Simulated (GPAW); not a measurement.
# Se K-edge XANES of Se on a S site in Ta2CS2, part 2 of 3

Aim: near-edge spectra at the defect, next to it and farther off in Se on a S site in Ta2CS2.

GPAW 26.7.0; X-ray absorption from dipole matrix elements to empty bands, plane-wave PAW PBE.

So far. Step 3 (The field without a hole): The mesh shows no gap, so the system is treated as a metal and the core electron is put at the Fermi level (neutral cell).

### 5. Spectrum with XCH, Se atom 9

The holes are 6.6 Å apart. In GPAW the data set carries the hole's charge, so charge=0 means a charged cell and charge=-1 a neutral one. The excited electron is kept in the cell, where it fills the lowest empty states and screens the hole. After the field has converged, empty bands are computed with the density fixed and the dipole matrix elements are summed.

The absorber has 3 Ta at 2.62 Å (pyramidal; the defect atom itself).

Contents of xas.py:

```python
import numpy as np
from ase import Atoms
from ase.parallel import parprint, paropen
from gpaw import GPAW, PW, FermiDirac, Mixer, MixerDif, setup_paths
from gpaw.test import gen
setup_paths.insert(0, '.')
gen('Se', name='fch1s', xcname='PBE', corehole=(1, 0, 1), write_xml=True)
from gpaw.mpi import world
world.barrier()

atoms = Atoms('Ta8SeS7C4',
    cell=[[3.28676452, -5.69284314, 0],
     [-6.57352904, 0, 0],
     [0, 0, -8.82369465]],
    scaled_positions=[[0.6659381, 0.8344337, 0.8673169],
     [0.6657743, 0.3311255, 0.8673338],
     [0.1692334, 0.8344374, 0.8673796],
     [0.1668919, 0.333337, 0.8672809],
     [0.8335539, 0.6666915, 0.1343158],
     [0.8346034, 0.1672219, 0.1352992],
     [0.3330513, 0.6656242, 0.1352983],
     [0.3329787, 0.1672294, 0.1353035],
     [0.8338798, 0.6666844, 0.6635564],
     [0.8336506, 0.1667121, 0.6827251],
     [0.3337347, 0.6665966, 0.6827219],
     [0.3335432, 0.166711, 0.68274],
     [0.6669298, 0.8333005, 0.3188828],
     [0.6668584, 0.3334944, 0.31887],
     [0.166724, 0.8332828, 0.3188577],
     [0.166786, 0.3333428, 0.3195881],
     [0.0001056, 0.9997602, 0.0004182],
     [0.0001118, 0.5001513, 0.0004269],
     [0.5002284, 0.9999692, 0.0014289],
     [0.5004951, 0.5001317, 0.0004101]],
    pbc=True)
atoms.calc = calc = GPAW(legacy_gpaw=True, mode=PW(400, force_complex_dtype=True), xc='PBE', setups={8: 'fch1s'},
    kpts={'size': (3, 3, 2), 'gamma': True}, occupations=FermiDirac(0.1),
    charge=-1, mixer=Mixer(0.1, 5, 50), maxiter=150,
    convergence={'density': 0.0001, 'eigenstates': 1e-6}, txt='scf.txt')
energy = atoms.get_potential_energy() + calc.get_reference_energy()
ef = calc.get_fermi_level()
out = dict(energy=energy, fermi=ef, forces=atoms.get_forces().tolist())
parprint(f'all-electron energy {energy:.4f} eV, Fermi level {ef:.4f} eV')
ev = np.array([[calc.get_eigenvalues(k, s) for k in range(len(calc.get_ibz_k_points()))] for s in range(calc.get_number_of_spins())])
out['homo'], out['lumo'], out['counts'] = ev[ev < ef].max(), ev[ev > ef].min(), sorted(set((ev < ef).sum((0, 2)).tolist()))
out['filled'] = (ev[:, 0] < ef).sum(1).tolist()

from ase.units import Ha
from gpaw.xas import dipole_matrix_elements
nb = int(calc.get_number_of_electrons() / 2) + 195
top, nb = nb, nb + 8 + nb // 12
nscf = calc.fixed_density(kpts={'size': (3, 3, 2), 'gamma': True}, nbands=nb,
    convergence={'bands': top, 'eigenstates': 5e-3}, maxiter=60, txt='nscf.txt')
cell = atoms.cell.array
ops = [cell.T @ U.T @ np.linalg.inv(cell.T) for U in nscf.wfs.kd.symmetry.op_scc]
E = np.arange(-6, 28, 0.1)
fwhm = np.interp(E, [4, 25], [2.33, 3.5])
Y, X, zero, highest = 0, 0, 1e9, 1e9
for spin in range(nscf.get_number_of_spins()):
    wfs = nscf.wfs
    mine = wfs.bd.get_slice()  # this rank's bands
    A = dipole_matrix_elements(wfs.setups[8])
    eps = np.zeros((wfs.kd.nibzkpts, nb))
    d = np.zeros((3, A.shape[1], wfs.kd.nibzkpts, nb), complex)
    for kpt in wfs.kpt_u:
        if kpt.s == spin and 8 in kpt.P_ani:
            eps[kpt.k, mine] = kpt.eps_n * Ha
            d[:, :, kpt.k, mine] = (kpt.weight * wfs.nspins / 2) ** 0.5 * np.inner(A, kpt.P_ani[8])
    world.sum(eps)
    world.sum(d)
    T = np.einsum('amkn,bmkn->abkn', d, d.conj()).real
    T = sum(np.einsum('ai,ijkn,bj->abkn', R, T, R) for R in ops) / len(ops)
    empty = eps > ef
    zero, highest = min(zero, eps[empty].min()), min(highest, eps[:, top - 1].min())
    lines = [(eps, T, empty)] if spin == 0 else lines + [(eps, T, empty)]
for eps, T, empty in lines:
    f = np.einsum('aakn->akn', T).reshape(3, -1)
    x = eps.ravel() - zero
    w = np.interp(x, E, fwhm) / 2.35482
    g = np.exp(-0.5 * ((E[:, None] - x) / w) ** 2) / (w * (2 * np.pi) ** 0.5)
    Y = Y + (f * empty.ravel()) @ g.T
    X = X + (f * ~empty.ravel()) @ g.T
out.update(E=E.round(2).tolist(), xas=Y.tolist(), xes=X.tolist(), zero=zero, valid=highest - zero, nk=len(eps), nb=nb)
for i in range(0, len(E), 10):
    parprint(f'{E[i]:7.2f}', *(f'{v:10.3e}' for v in Y[:, i]))
import json
with paropen('out.json', 'w') as f:
    json.dump(out, f)
```

Command:

```bash
$ OMP_NUM_THREADS=1 mpirun -n 4 gpaw python xas.py
```

Numbers of over 12 decimals in the logs are rounded to 6 here.

The program printed:

```text
Input parameters:
  charge: -1
  convergence: {density: 0.0001,
                eigenstates: 1e-06}
  kpts: {gamma: True,
         size: (3, 3, 2)}
  maxiter: 150
  mixer: {backend: pulay,
          beta: 0.1,
          method: separate,
          nmaxold: 5,
          weight: 50}
  mode: {ecut: 400.0,
         force_complex_dtype: True,
         name: pw}
  occupations: {fixmagmom: False,
                name: fermi-dirac,
                width: 0.1}
  setups: {8: fch1s}
  xc: PBE

Initialize ...

[... PAW data sets ...]

Reference energy: -3526893.608173  # eV

Spin-paired calculation

[... convergence settings ...]
Symmetries present (total): 1
  [... symmetry matrices ...]

18 k-points: 3 x 3 x 2 Monkhorst-Pack grid + [0.000000,0.000000,1/4]
10 k-points in the irreducible part of the Brillouin zone
       k-points in crystal coordinates                weights
   0:     0.00000000    0.00000000    0.00000000          1/18
   1:     0.00000000    0.00000000    0.50000000          1/18
   2:     0.00000000    0.33333333    0.00000000          2/18
   3:     0.00000000    0.33333333    0.50000000          2/18
   4:     0.33333333   -0.33333333    0.00000000          2/18
   5:     0.33333333   -0.33333333    0.50000000          2/18
   6:     0.33333333    0.00000000    0.00000000          2/18
   7:     0.33333333    0.00000000    0.50000000          2/18
   8:     0.33333333    0.33333333    0.00000000          2/18
   9:     0.33333333    0.33333333    0.50000000          2/18

Wave functions: Plane wave expansion
  Cutoff energy: 400.000 eV
  Number of coefficients (min, max): 5940, 6028
  Pulay-stress correction: 0.000000 eV/Ang^3 (de/decut=0.000000)
  Using FFTW library
  Wavefunction extrapolation:
    Improved wavefunction reuse through dual PAW basis

Occupation numbers: Fermi-Dirac:
  width: 0.1000  # eV

Eigensolver
   Davidson(niter=2)

Densities:
  Coarse grid: 32*32*42 grid
  Fine grid: 64*64*84 grid
  Total Charge: 0.000000

Density mixing:
  Method: separate
  Backend: pulay
  Linear mixing parameter: 0.1
  old densities: 5
  Width of damping distribution: 1.1
  Damping of long wavelength oscillations: 50

[... Hamiltonian set-up ...]
Number of atoms: 20
Number of atomic orbitals: 152
Number of bands in calculation: 106
Number of valence electrons: 169
Bands to converge: occupied

... initialized

Initializing position-dependent things.

Density initialized from atomic densities
Creating initial wave functions:
  106 bands from LCAO basis set

          C       C
            C       C
                 Ta      Ta
             S       S
                   Ta      Ta
                S       S

                 S       S
             Ta    SeTa    S

                Ta      Ta

Atomic positions and initial magnetic moments

Positions:
   0 Ta    -3.296392   -3.791081   -7.652939    ( 0.0000,  0.0000,  0.0000)
   1 Ta     0.011580   -3.790149   -7.653089    ( 0.0000,  0.0000,  0.0000)
   2 Ta    -4.928968   -0.963419   -7.653493    ( 0.0000,  0.0000,  0.0000)
   3 Ta    -1.642666   -0.950089   -7.652622    ( 0.0000,  0.0000,  0.0000)
   4 Ta    -1.642821   -4.745292   -1.185162    ( 0.0000,  0.0000,  0.0000)
   5 Ta     1.643907   -4.751266   -1.193839    ( 0.0000,  0.0000,  0.0000)
   6 Ta    -3.280839   -1.896009   -1.193831    ( 0.0000,  0.0000,  0.0000)
[...]
17 C     -3.287392   -0.000636   -0.003767    ( 0.0000,  0.0000,  0.0000)
  18 C     -4.929194   -2.847722   -0.012608    ( 0.0000,  0.0000,  0.0000)
  19 C     -1.642621   -2.849240   -0.003619    ( 0.0000,  0.0000,  0.0000)

Unit cell:
           periodic     x           y           z      points  spacing
  1. axis:    yes    3.286765   -5.692843    0.000000    32     0.1779
  2. axis:    yes   -6.573529    0.000000    0.000000    32     0.1779
  3. axis:    yes    0.000000    0.000000   -8.823695    42     0.2101

  Lengths:   6.573529   6.573529   8.823695
  Angles:   90.000000  90.000000 120.000000

Effective grid spacing dv^(1/3) = 0.1973

iter:   1  -189.663536
iter:   2  -181.952010   -0.65  -1.04
iter:   3  -177.200778   -0.43  -1.15
iter:   4  -176.698332   -0.88  -1.37
iter:   5  -176.688901   -1.56  -1.52
iter:   6  -176.845720   -1.93  -1.66
iter:   7  -176.801945   -2.11  -2.02
iter:   8  -176.761156   -3.18  -2.31
iter:   9  -176.753078c  -2.79  -2.47
iter:  10  -176.748254c  -3.02  -2.66
iter:  11  -176.745936c  -4.39  -2.95
iter:  12  -176.745908c  -3.86  -3.08
iter:  13  -176.745314c  -4.89  -3.16
iter:  14  -176.745310c  -5.57  -3.59
iter:  15  -176.745287c  -6.25c -3.76
iter:  16  -176.745270c  -6.23c -3.94
iter:  17  -176.745272c  -6.90c -4.18c

Converged after 17 iterations.

Dipole moment: (0.128297, -1.080160, 0.915817) |e|*Ang

Energy contributions relative to reference atoms: (reference = -3526893.608173)

Kinetic:       +159.759544
Potential:     -176.216723
External:        +0.000000
XC:            -158.853040
Entropy (-ST):   -0.096670
Local:           -1.386718
SIC:             +0.000000
--------------------------
Free energy:   -176.793607
Extrapolated:  -176.745272

Showing only first 2 kpts
 Kpt  Band  Eigenvalues  Occupancy
  0    82      8.40407    1.99873
  0    83      8.77715    1.94848
  0    84      8.77754    1.94828
  0    85      8.93245    1.77786

  1    82      8.41195    1.99863
  1    83      8.71000    1.97334
  1    84      8.71075    1.97314
[...]
Fermi level: 9.14043

No gap
No difference between direct/indirect transitions

Forces in eV/Ang:
  0 Ta   -0.75641    0.44074   -0.60223
  1 Ta    0.75560    0.43392   -0.60250
  2 Ta   -0.00380   -0.86735   -0.59618
  3 Ta   -0.00004   -0.00230    0.06212
  4 Ta    0.00124   -0.00063    0.07513
  5 Ta   -0.00078    0.04434    0.09687
  6 Ta   -0.03396   -0.02100    0.09542
[...]
17 C     0.01096   -0.00455   -0.00037
 18 C    -0.00207   -0.00586    0.17360
 19 C    -0.00143    0.01166   -0.00202
Scalar-relativistic atomic PBE calculation for Se (Selenium, Z=34)
Core hole in 1s state (1s occupation: 1.0)
600 radial gridpoints.
|------------------------------------------------|
|------------------------------------------------|
[... the atom generator's iteration count ...]

Energy contributions:
-------------------------
Kinetic:    +1995.332652
XC:           -77.338929
Potential:  -3880.415820
-------------------------
Total:      -1962.422097

state      eigenvalue         ekin         rmax
-----------------------------------------------
1s^1.0 :  -474.645999   596.265971        0.029
2s^2.0 :   -62.888667   119.745014        0.161
2p^6.0 :   -56.461753   117.818727        0.128
3s^2.0 :    -8.979962    28.652734        0.489
3p^6.0 :    -6.776424    26.375695        0.482
3d^10.0:    -2.889029    21.572423        0.430
4s^2.0 :    -1.099374     4.413458        1.422
4p^4.0 :    -0.643622     3.138376        1.627
-----------------------------------------------
(units: Bohr and Hartree)

Generating PAW setup
Kinetic energy of the core from tauc = 1996.400626
Cutoffs:
rc(s)=1.600
rc(p)=1.900
rc(d)=1.600
rc(vbar)=1.440
rc(comp)=1.600
rc(nct)=1.900

Kinetic energy of the core states: 1973.952231
Charge: 1.0
Core electrons: 27.0
Valence electrons: 6.0
Pseudo-core charge: 0.683671
Shape function alpha=3.906
Pseudo-electron charge 7.110734
state    eigenvalue         norm
--------------------------------
4s(2) :    -1.099374     1.141074
*s    :    -0.099374
4p(4) :    -0.643622     1.036229
*p    :     0.356378
*d    :     0.000000
--------------------------------

Diagonalizing with gridspacing h=0.050

state   all-electron     PAW
-------------------------------
4s:      -1.099374    -1.100023
4p:      -0.643622    -0.644201
*d:                   -0.133486
*f:                   -0.018142
-------------------------------
all-electron energy -3527070.3534 eV, Fermi level 9.1404 eV
[...]
25.00  1.008e-07  1.007e-07  9.333e-08
  26.00  9.588e-08  9.583e-08  8.622e-08
  27.00  8.426e-08  8.423e-08  8.190e-08
```

It took 6.1 min on 4 MPI ranks of AMD EPYC (Zen 3), shared host; peak memory 0.46 GiB.

The Se K spectrum, Se atom 9, excited-electron core hole (neutral cell) (energy from the lowest empty level; intensity scaled to a mean of 1 over the first 20 eV):

```tsv
E (eV)	isotropic	ε ∥ x	ε ∥ z
-2.0	0.02	0.02	0.01
-1.5	0.06	0.07	0.04
-1.0	0.14	0.16	0.10
-0.5	0.29	0.32	0.21
0.0	0.48	0.53	0.38
0.5	0.70	0.76	0.57
1.0	0.92	1.01	0.73
1.5	1.11	1.24	0.86
2.0	1.26	1.42	0.95
2.5	1.30	1.44	1.04
3.0	1.23	1.28	1.12
3.5	1.08	1.01	1.23
4.0	0.96	0.76	1.37
4.5	0.92	0.61	1.53
5.0	0.93	0.57	1.64
5.5	0.95	0.60	1.64
6.0	0.95	0.66	1.54
6.5	0.96	0.73	1.41
7.0	0.96	0.79	1.30
7.5	0.99	0.85	1.26
8.0	1.03	0.91	1.27
8.5	1.10	0.99	1.31
9.0	1.17	1.08	1.34
9.5	1.25	1.20	1.35
10.0	1.32	1.31	1.32
10.5	1.38	1.42	1.29
11.0	1.41	1.50	1.24
11.5	1.40	1.51	1.18
12.0	1.34	1.46	1.10
12.5	1.25	1.36	1.03
13.0	1.13	1.22	0.95
13.5	1.00	1.07	0.87
14.0	0.89	0.93	0.81
14.5	0.79	0.81	0.74
15.0	0.72	0.73	0.68
15.5	0.67	0.69	0.64
16.0	0.65	0.68	0.61
16.5	0.66	0.69	0.60
17.0	0.68	0.72	0.60
17.5	0.72	0.77	0.61
18.0	0.76	0.83	0.62
18.5	0.81	0.90	0.64
19.0	0.87	0.98	0.66
19.5	0.94	1.05	0.70
20.0	0.99	1.10	0.76
20.5	1.02	1.11	0.85
21.0	1.04	1.08	0.96
21.5	1.05	1.04	1.08
22.0	1.07	1.01	1.18
22.5	1.09	1.01	1.26
23.0	1.12	1.04	1.29
23.5	1.16	1.10	1.29
24.0	1.20	1.16	1.26
24.5	1.21	1.22	1.21
25.0	1.21	1.24	1.15
25.5	1.19	1.23	1.10
26.0	1.14	1.18	1.06
26.5	1.09	1.11	1.03
27.0	1.03	1.04	1.01
27.5	0.98	0.98	0.99
```

Main maxima below 27 eV (height): 2.4 eV (1.31), 11.2 eV (1.41) and 24.6 eV (1.22). A K edge sees empty p states; the first features are Se p mixed into the empty d states of the Ta neighbours, and the broad ones above probably into the cations' higher empty bands.

The energy difference (zero at 12693 eV) isn't read as a photon energy: for so heavy an absorber the terms left out (the hole's spin, the functional's error) amount to tens of eV or more.

### 6. Cell without a hole, the energy reference

The absorbing element, whose data set is made anew, changes for the next run, so it gets a reference energy of its own.

Contents of scf.py:

```python
import numpy as np
from ase import Atoms
from ase.parallel import parprint, paropen
from gpaw import GPAW, PW, FermiDirac, Mixer, MixerDif, setup_paths
from gpaw.test import gen
setup_paths.insert(0, '.')
gen('S', name='nch1s', xcname='PBE', corehole=(1, 0, 0), write_xml=True)
from gpaw.mpi import world
world.barrier()

atoms = Atoms('Ta8SeS7C4',
    cell=[[3.28676452, -5.69284314, 0],
     [-6.57352904, 0, 0],
     [0, 0, -8.82369465]],
    scaled_positions=[[0.6659381, 0.8344337, 0.8673169],
     [0.6657743, 0.3311255, 0.8673338],
     [0.1692334, 0.8344374, 0.8673796],
     [0.1668919, 0.333337, 0.8672809],
     [0.8335539, 0.6666915, 0.1343158],
     [0.8346034, 0.1672219, 0.1352992],
     [0.3330513, 0.6656242, 0.1352983],
     [0.3329787, 0.1672294, 0.1353035],
     [0.8338798, 0.6666844, 0.6635564],
     [0.8336506, 0.1667121, 0.6827251],
     [0.3337347, 0.6665966, 0.6827219],
     [0.3335432, 0.166711, 0.68274],
     [0.6669298, 0.8333005, 0.3188828],
     [0.6668584, 0.3334944, 0.31887],
     [0.166724, 0.8332828, 0.3188577],
     [0.166786, 0.3333428, 0.3195881],
     [0.0001056, 0.9997602, 0.0004182],
     [0.0001118, 0.5001513, 0.0004269],
     [0.5002284, 0.9999692, 0.0014289],
     [0.5004951, 0.5001317, 0.0004101]],
    pbc=True)
atoms.calc = calc = GPAW(legacy_gpaw=True, mode=PW(400, force_complex_dtype=True), xc='PBE', setups={9: 'nch1s'},
    kpts={'size': (3, 3, 2), 'gamma': True}, occupations=FermiDirac(0.1),
    charge=0, mixer=Mixer(0.1, 5, 50), maxiter=150,
    convergence={'density': 0.0001, 'eigenstates': 1e-6}, txt='scf.txt')
energy = atoms.get_potential_energy() + calc.get_reference_energy()
ef = calc.get_fermi_level()
out = dict(energy=energy, fermi=ef, forces=atoms.get_forces().tolist())
parprint(f'all-electron energy {energy:.4f} eV, Fermi level {ef:.4f} eV')
ev = np.array([[calc.get_eigenvalues(k, s) for k in range(len(calc.get_ibz_k_points()))] for s in range(calc.get_number_of_spins())])
out['homo'], out['lumo'], out['counts'] = ev[ev < ef].max(), ev[ev > ef].min(), sorted(set((ev < ef).sum((0, 2)).tolist()))
out['filled'] = (ev[:, 0] < ef).sum(1).tolist()
import json
with paropen('out.json', 'w') as f:
    json.dump(out, f)
```

Command:

```bash
$ OMP_NUM_THREADS=1 mpirun -n 4 gpaw python scf.py
```

The program printed:

```text
Input parameters:
  convergence: {density: 0.0001,
                eigenstates: 1e-06}
  kpts: {gamma: True,
         size: (3, 3, 2)}
  maxiter: 150
  mixer: {backend: pulay,
          beta: 0.1,
          method: separate,
          nmaxold: 5,
          weight: 50}
  mode: {ecut: 400.0,
         force_complex_dtype: True,
         name: pw}
  occupations: {fixmagmom: False,
                name: fermi-dirac,
[...]
3s(2) :    -0.634076     1.192540
*s    :     0.365924
3p(4) :    -0.257545     0.999977
*p    :     0.742455
*d    :     0.000000
--------------------------------

Diagonalizing with gridspacing h=0.050

state   all-electron     PAW
-------------------------------
3s:      -0.634076    -0.634693
3p:      -0.257545    -0.257957
*d:                    0.042231
*f:                    0.074234
-------------------------------
all-electron energy -3539762.9754 eV, Fermi level 8.9220 eV
[key lines of the parts left out:]
Converged after 16 iterations.
Dipole moment: (0.203958, -0.913407, 0.974446) |e|*Ang
Free energy:   -166.154021
Fermi level: 8.92203
```

Wall time 2.2 min (4 MPI ranks); peak memory 0.31 GiB; 8.5 min of CPU time.

Reference energy: -3539762.975 eV with the cores included.

(Part 2 of 3 ends here.)

[Banner, clock and machine lines of the logs are left out without a mark of their own.]

[Logs are printed without paths, hosts, clocks, repeated set-up lines and the standing remarks that a program may print on its own settings, such as how far it seeks lower states.]

[Hosts, paths, dates, database ids (printed as entryN), source tags and the programs' standing remarks are cut or masked in the printed files.]

[Lists of maxima count a maximum above −3 eV only where it reaches 4 % of the highest in the window and stands out from its surroundings by 2 % of it (1.5 % where it reaches 55 %); shoulders and weaker maxima are passed over, and of the rest the first, up to two pre-edge ones and the few strongest are named.]
